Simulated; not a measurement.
## Sc (P6_3/mmc, 2 atoms in the cell): optical mode 1 E2g against strain, fitted and tested on a withheld row

System: Sc (P6_3/mmc, 2 atoms in the cell), 2 Sc in the cell. From the study “Sc (P6_3/mmc, 2 atoms in the cell): modes against biaxial strain in the (0001) plane, that of a and b”.

Method: DFT PBEsol, scalar-relativistic, plane waves, PAW; PAW set soft_1. Settings shared by all rows: cutoff 420 eV, 15×15×8 k-mesh. These are harmonic frequencies at zero temperature: anharmonic shifts, linewidths and thermal expansion are left out. The PAW files were made for PBE; the program adapts parts of them to the functional of the run, but their partial waves stay those of PBE, an approximation that was not tested in this session. Only the zone centre was solved, so an instability at another wavevector cannot show here.

Optical modes are counted from below at rest and tracked from member to member by their patterns, and modes that stay within 0.3 cm⁻¹ of each other stand once; labels, where given, are those at rest; the edges not held and the atoms are relaxed in each cell; all runs use 15×15×8 k points and Methfessel-Paxton smearing of 0.2 eV.

Results; the value marked ? is withheld:

| strain (%) | optical mode 1 E2g (cm⁻¹) |
| --- | --- |
| -4 | 121.30 |
| -3 | 125.47 |
| -2 | 129.19 |
| -1 | 132.39 |
| 0 | 135.08 |
| 1 | ? |
| 2 | 139.25 |
| 3 | 140.92 |
| 4 | 142.35 |

**Question.** Fit the rows given and predict the optical mode 1 E2g at strain = 1 %.

**Law.** A mode that keeps its pattern shifts smoothly with strain, linearly at first; a cubic holds the slope and its change. In symbols, ω = c0 + c1 x + c2 x² + c3 x³, x in %, with optical mode 1 E2g in cm⁻¹.

**Fit.** Least squares on 8 rows gives c0 = 135.053, c1 = 2.4824, c2 = -0.20306 and c3 = 0.0094327.

| strain (%) | computed | fit | computed − fit |
| --- | --- | --- | --- |
| -4 | 121.30 | 121.271 | 0.029 |
| -3 | 125.47 | 125.524 | -0.054 |
| -2 | 129.19 | 129.200 | -0.010 |
| -1 | 132.39 | 132.358 | 0.032 |
| 0 | 135.08 | 135.053 | 0.027 |
| 2 | 139.25 | 139.281 | -0.031 |
| 3 | 140.92 | 140.927 | -0.007 |
| 4 | 142.35 | 142.337 | 0.013 |

At zero strain the mode shifts by 2.48 cm⁻¹, or 1.84 %, for each percent of strain.

**Prediction.** At strain = 1 % the law predicts 137.342 cm⁻¹. The computed value is 137.35 cm⁻¹, 0.008 above the prediction (under 0.1 % of it). The row lies between fitted rows, so this is an interpolation. The miss is smaller than the rms residual of the fit, 0.029.

Wall times in the study that this comes from, which may hold more runs than are used here (PBEsol, Sc, 2 atoms, k-mesh 15×15×8, cutoff 420 eV), all on 4 threads of Intel Xeon at 2.50GHz (Skylake/Cascade Lake), shared host:

| run | runs | wall time |
| --- | --- | --- |
| cell relaxation | 10 | 10 to 22 s each |
| DFPT phonons | 9 | 33 to 49 s each |

[Hosts, paths, dates, database ids (printed as entryN), source tags and the programs' standing remarks are cut or masked in the printed files.]
